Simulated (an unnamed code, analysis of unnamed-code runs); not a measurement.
# Si (Fd-3m):Cu_i (tetrahedral), thermodynamic levels from a 64-atom cell

Wanted: the transition levels of a interstitial in Si (Fd-3m), from a cell of 64 host atoms with 1 Cu put in.

Calculated with the unnamed code; place-levels on r2SCAN runs: charge-transition levels and formation energies with image-charge correction and potential alignment at the atomic sites.

**What experiment says.**

“Enhanced near-infrared absorber: two-step fabricated structured black silicon and its device application” (2018, pmc:6179974) reports for Si, diamond cubic, by absorptance spectroscopy with Tauc analysis (unstructured n-type silicon wafer, reference for black silicon, 300 K): band gap (indirect optical gap from Tauc plot of Kubelka-Munk function) 1.12 eV [Extrapolated Tauc tangent of Kubelka-Munk function at room temperature; phonon-assisted …].

This is a report of a sequence of runs, with most program output left out.

## Step 1: Starting point

The cell holds 65 atoms: 64 Si and 1 Cu. Cell: a = 10.888 Å, b = 10.888 Å, c = 10.888 Å, α = 90.0°, β = 90.0°, γ = 90.0°. It derives from Si (space group Fd-3m). Nearest the centre at fractional (0.500, 0.500, 0.750): Cu65 at 0.00 Å, Si31 at 2.36 Å, Si46 at 2.36 Å, Si61 at 2.36 Å, Si16 at 2.36 Å, Si49 at 2.72 Å, Si27 at 2.72 Å, Si42 at 2.72 Å.

Known beforehand: the electronic dielectric constant, 13.23, and the static one, 13.23, computed on the host (DFPT, PBEsol, on the LDA cell), and a cell off the functional's own equilibrium shifts the ionic part.

The cell's shortest repeat is 10.9 Å.

## Step 2: The runs of each charge state

A transition level is the Fermi level at which two charge states cost the same, so each charge needs its own total energy, at its own relaxed structure.

Each atom starts 0.05 Å or so off its site in a random direction: a symmetric start keeps its symmetry, and would miss off-centre moves and Jahn–Teller distortions. Forces are taken at the zone centre alone. The cell holds 1 electron fewer than the neutral one, with a uniform background that keeps it neutral on the whole.

The sampling was tested on the host first: at the k-points planned (1x1x1 Gamma-centred) its energy lies 0.102 eV an atom from the dense-mesh value, so the final energies take a denser sampling.

One state's input; the others differ in charge, spin, start and seed, and in occupations where the table says so.

The input, qp1.relax_smeared/input.yaml:

```yaml
crystal:
  lattice:
    - [10.88849286, 0.0, 0.0]
    - [0.0, 10.88849286, 0.0]
    - [0.0, 0.0, 10.88849286]
  atoms:
    - { symbol: Si, position: [0.0, 0.0, 0.0] }
    - { symbol: Si, position: [0.0, 0.25, 0.25] }
[... 5 atom lines left out ...]
    - { symbol: Si, position: [0.375, 0.375, 0.125] }
[... 5 atom lines left out ...]
    - { symbol: Si, position: [0.125, 0.375, 0.875] }
    - { symbol: Si, position: [0.375, 0.125, 0.875] }
    - { symbol: Si, position: [0.375, 0.375, 0.625] }
[... 10 atom lines left out ...]
    - { symbol: Si, position: [0.25, 0.5, 0.75] }
[... 1 atom line left out ...]
    - { symbol: Si, position: [0.125, 0.625, 0.625] }
[... 1 atom line left out ...]
    - { symbol: Si, position: [0.375, 0.625, 0.875] }
[... 10 atom lines left out ...]
    - { symbol: Si, position: [0.5, 0.25, 0.75] }
[... 2 atom lines left out ...]
    - { symbol: Si, position: [0.625, 0.125, 0.625] }
    - { symbol: Si, position: [0.625, 0.375, 0.875] }
[... 1 atom line left out ...]
    - { symbol: Si, position: [0.875, 0.375, 0.625] }
    - { symbol: Si, position: [0.5, 0.5, 0.0] }
[... 3 atom lines left out ...]
    - { symbol: Si, position: [0.625, 0.625, 0.125] }
[... 3 atom lines left out ...]
    - { symbol: Si, position: [0.5, 0.5, 0.5] }
    - { symbol: Si, position: [0.5, 0.75, 0.75] }
    - { symbol: Si, position: [0.75, 0.5, 0.75] }
[... 1 atom line left out ...]
    - { symbol: Si, position: [0.625, 0.625, 0.625] }
    - { symbol: Si, position: [0.625, 0.875, 0.875] }
    - { symbol: Si, position: [0.875, 0.625, 0.875] }
[... 1 atom line left out ...]
    - { symbol: Cu, position: [0.5, 0.5, 0.750332] }
  host:
    repeats: [2, 2, 2]
    atoms:
      - { symbol: Si, position: [0.0, 0.0, 0.0] }
      - { symbol: Si, position: [0.0, 0.5, 0.5] }
      # ... 6 more atoms of the perfect host
total_charge: 1
basis:
  ecutwfc: 500
  xc_grid: 2
hamiltonian:
  xc: r2scan
kpoints:
  mp_grid: { grid: [1, 1, 1] }
scf:
  occupations: { method: fermi_dirac, width: 0.01 }
  max_iter: 80
output:
  forces: true
  charged_corrections:
    epsilon: 13.23
    static_epsilon: 13.23
    defect_position: [0.5, 0.5, 0.750332]
relax:
  f_tol: 0.01
  max_steps: 80
  random_displacement: { amplitude: 0.05, seed: 1016 }
checkpoint:
  write: "../qp1.relax_smeared.run"
  compress: false
  write_wavefunctions: true
  write_every: 100000
```

Started as:

```bash
> dft run input.yaml --threads 4 --pin off --max-ram 8478MiB --backend cpu --events-out ev --progress --plain --runs-dir out
```

Defect states can disperse in a cell of this size, so the energy is taken again at a 2×2×2 shifted mesh, on the relaxed structure.

The run of this state that the levels use, under r2SCAN:

The input, qp1.point/input.yaml:

```yaml
crystal:
  checkpoint: "../qp1.relax_smeared.run"
  host: checkpoint
total_charge: 1
basis:
  ecutwfc: 500
  xc_grid: 2
hamiltonian:
  xc: r2scan
kpoints:
  mp_grid: { grid: [2, 2, 2], shift: [0.5, 0.5, 0.5] }
scf:
  occupations: { method: fermi_dirac, width: 0.01 }
  max_iter: 80
output:
  forces: true
  eigenvalues: true
  charged_corrections:
    epsilon: 13.23
    static_epsilon: 13.23
    defect_position: [0.5, 0.5, 0.750332]
  eigenstates: { localisation: true }
  populations: true
  band_densities: [{ bands: [v1, v1] }, { bands: [c1, c1] }]
  write_density: true
  write_potential: true
  volumetric_format: npy
checkpoint:
  read: "../qp1.relax_smeared.run"
  write: "../qp1.point.run"
  compress: false
  write_wavefunctions: false
  write_every: 100000
```

Relaxations under r2SCAN at the zone centre alone; times on 4 threads of Arm Neoverse V2, shared host:

```csv
charge,moment (μB),occupations,outcome,steps,largest displacement against the far atoms (Å),time
0,1,fermi-dirac,converged,5,0.05,2.8 min
+1,0,fermi-dirac,converged,4,0.07,67 s
+1,2,fermi-dirac,converged,10,0.08,5.2 min
```

Single points under r2SCAN at a 2×2×2 shifted mesh; times on 4 threads of Arm Neoverse V2, shared host:

```
charge  moment (μB)  occupations    outcome     time
     0            1  fermi-dirac  converged  5.7 min
    +1            0  fermi-dirac  converged  2.4 min
    +1            2  fermi-dirac  converged  6.3 min
```

Distances (Å) from Cu65 to the nearest atoms after relaxation with r2SCAN:

```
charge  moment (μB)       1.       2.       3.       4.       5.       6.
     0            1  Si 2.41  Si 2.41  Si 2.41  Si 2.41  Si 2.74  Si 2.74
    +1            0  Si 2.42  Si 2.42  Si 2.42  Si 2.42  Si 2.73  Si 2.74
    +1            2  Si 2.37  Si 2.42  Si 2.42  Si 2.43  Si 2.70  Si 2.70
```

## Step 3: Placing the levels, r2SCAN

A charged cell interacts with its images and the background, and its potential has another zero than the host's. place-levels removes the first by a point-charge model, screened by the static dielectric constant since the ions have relaxed around the charge, and the second by comparing potentials at atoms far from the defect.

The host is a run of the defect-free crystal in the same cutoffs, grids and k-points, so that basis and sampling errors cancel in part in the differences. The host is run in a cell of 8 atoms on a matching mesh. Its band edges are searched through the zone by a band path, so the gap is smaller than, or equal to, that on the mesh. Chemical potentials are energies per atom of Cu (fcc), run with the same functional and cutoff.

The input, levels.point.yaml:

```yaml
host:
  run: host.point.run
states: [q0_M1.point.run, qp1.point.run, qp1_M2.point.run]
geometry_from:
  q0_M1.point.run: q0_M1.relax_smeared.run
  qp1.point.run: qp1.relax_smeared.run
  qp1_M2.point.run: qp1_M2.relax_smeared.run
chemical_potentials:
  Cu:
    energy: -6631.237809
    dataset: "<sha256 of the dataset>"
epsilon: 13.23
static_epsilon: 13.23
vertical:
  - { from: qp1.point.run, to: qp1.point_neutral.run }
  - { from: qp1_M2.point.run, to: qp1_M2.point_neutral.run }
```

Started as:

```bash
> dft place-levels levels.point.yaml -- --threads 4 --pin off --max-ram 8478MiB
```

It took 0.37 s on 4 threads of Arm Neoverse V2, shared host.

Levels between the charges placed, in eV above the valence top:

```
        gap (eV)  (+1/0)
r2SCAN      0.77    0.65
```

Corrections by state:

| charge | moment (μB) | image terms and alignment (eV) | band filling (eV) | ε used | over the lowest of its charge, as the program ranks them, band filling apart (eV) |
| --- | --- | --- | --- | --- | --- |
| +1 | 0.0 | 0.320 | - | 13.23 | 0.000 |
| 0 | 1.0 | 0.000 | - | - | 0.000 |
| +1 | 2.0 | 0.276 | - | 13.23 | 1.026 |

The charged structures listed were also run neutral, and place-levels reads from each pair, by the potential or the spins, how wide the charge is by which they differ; that can be the carrier of either run.

```csv
charge,rms radius (Å),spread where it is widest against the cell (Å),wide from (Å),reading
+1,5.2,3.00,1.89,wide
```

The neutral runs of these pairs need not share the spin of the lowest neutral state, and very wide values only mean spread over the cell.

From the program's caveats on the states, each cut to its opening words:

- charge +1: it parts from the run at its places by a charge that spreads by about 3 Å along one vector (1.9 Å or more is wide), by its potential at epsilon 13.23, taken [...]
- charge 0 (1 μB), +1 (2 μB): flagged: stability check not made
- charge +1 (2 μB): it parts from the run at its places by a charge that spreads by about 5.3 Å along one vector (1.9 Å or more is wide), by its potential at epsilon 13.23, taken [...]
- charge +1 (2 μB): its moments are held at its close (magnetization.spin_locking), by a field of 0.531 eV a Bohr magneton, and its energy and levels are of the state that this [...]

Chemical potentials of the elements' reference phases, run alike. Formation energies (elemental references), with the Fermi level at the valence top and at the conduction bottom (gap 0.77 eV):

```csv
charge,at valence top (eV),at conduction bottom (eV),correction included (eV)
+1,1.13,1.90,0.32
0,1.79,1.79,0.00
```

Fermi level (eV), lowest formation energy (eV) and a bar from the least value:
```
     0.00       1.13 
     0.07       1.20 ###
     0.14       1.27 ######
     0.21       1.34 ##########
     0.28       1.41 #############
     0.35       1.48 ################
     0.42       1.56 ###################
     0.49       1.63 #######################
     0.56       1.70 ##########################
     0.63       1.77 #############################
     0.70       1.79 ##############################
     0.77       1.79 ##############################
```

## Step 4: What a wrong or other choice does

A choice is tested by changing it alone.

levels.try0.yaml is levels.point.yaml with these lines changed:

```diff
-epsilon: 13.23
-static_epsilon: 13.23
+epsilon: 500.0
+static_epsilon: 500.0
```

Started as:

```bash
> dft place-levels levels.try0.yaml -- --threads 4 --pin off --max-ram 8478MiB
```

It took 0.41 s on 4 threads of Arm Neoverse V2, shared host.

The change: a very large dielectric constant, which removes the point-charge term and changes the alignment.

Levels in eV above the valence top; the changed ones are not the defect's:

```csv
,gap (eV),(+1/0)
changed,0.77,0.74
as set up,0.77,0.65
```

The largest shift is 0.09 eV.

## Step 5: What a wrong or other choice does

In this try the input is made faulty on purpose, to show what that does.

Another version of the file is tried.

levels.try1.yaml is levels.point.yaml with these lines changed:

```diff
-states: [q0_M1.point.run, qp1.point.run, qp1_M2.point.run]
+states: [q0_M1.relax_smeared.run, qp1.point.run, qp1_M2.point.run]
-  q0_M1.point.run: q0_M1.relax_smeared.run
```

Started as:

```bash
> dft place-levels levels.try1.yaml -- --threads 4 --pin off --max-ram 8478MiB
```

Wall time 0.34 s (4 threads of Arm Neoverse V2, shared host).

The change: a state from another k-mesh.

The command refused this file.

## Step 6: Results

* gap of the host: 0.77 eV (r2SCAN)
* level (plus 1/0): 0.65 eV above the valence top
* lowest of the charges placed, just above the valence top (0.02 eV): +1
* lowest of the charges placed, just below the conduction bottom (0.02 eV): 0
* lowest formation energy at mid-gap of the charges run, elemental references: 1.52 eV

**Reading.** Of the charges placed (0 and +1), the lowest changes at 0.65 eV (+1/0) above the valence top, in a gap of 0.77 eV. (+1/0) lies nearer to a band edge than the share of the finite-size correction in it (0.32 eV), and that correction holds for a localised charge alone. (+1/0) lies 0.12 eV from a band edge, less than the doubt on such levels. Charges above +1 and below 0 were not placed, so these runs say nothing of levels that involve them. States placed: +1 at 0 μB and 2 μB; 0 at 1 μB. Other spin states or structures, where not listed, weren't placed. Cu is taken at its element; compounds, which aren't counted here, bound the chemical potentials and would shift these formation energies. Keep in mind: r2SCAN makes the gap too small and tends to spread out bound carriers; force components of up to 0.11 eV/Å remain in a run at the final settings.

Calculation against experiment:

| quantity | measured | r2SCAN |
| --- | --- | --- |
| band gap (least gap of the host) (eV) | 1.12 | 0.77 (-0.35 eV) |

Measured values from pmc:6179974 (2018).

Verdict: The band gap is off by -0.35 eV: fair agreement. Local and semilocal functionals usually give gaps below the measured ones. An optical gap can lie under the band gap by the exciton's binding. Zero-point and thermal motion shift the measured gap.

[Logs are printed without paths, hosts, clocks, repeated set-up lines and the standing remarks that a program may print on its own settings, such as how far it seeks lower states.]

[Hosts, paths, dates, database ids (printed as entryN), source tags and the programs' standing remarks are cut or masked in the printed files.]

[Where a table of states has a column of steps, it counts the stored structures, which are thinned; the runs took as many ionic steps or more.]

[A defect's name tells the site on which it was built; relaxed atoms can leave that site.]

[For some hosts the program warned that the k-mesh of the response run may be too coarse for force constants and the static dielectric constant; such warnings are not shown here.]
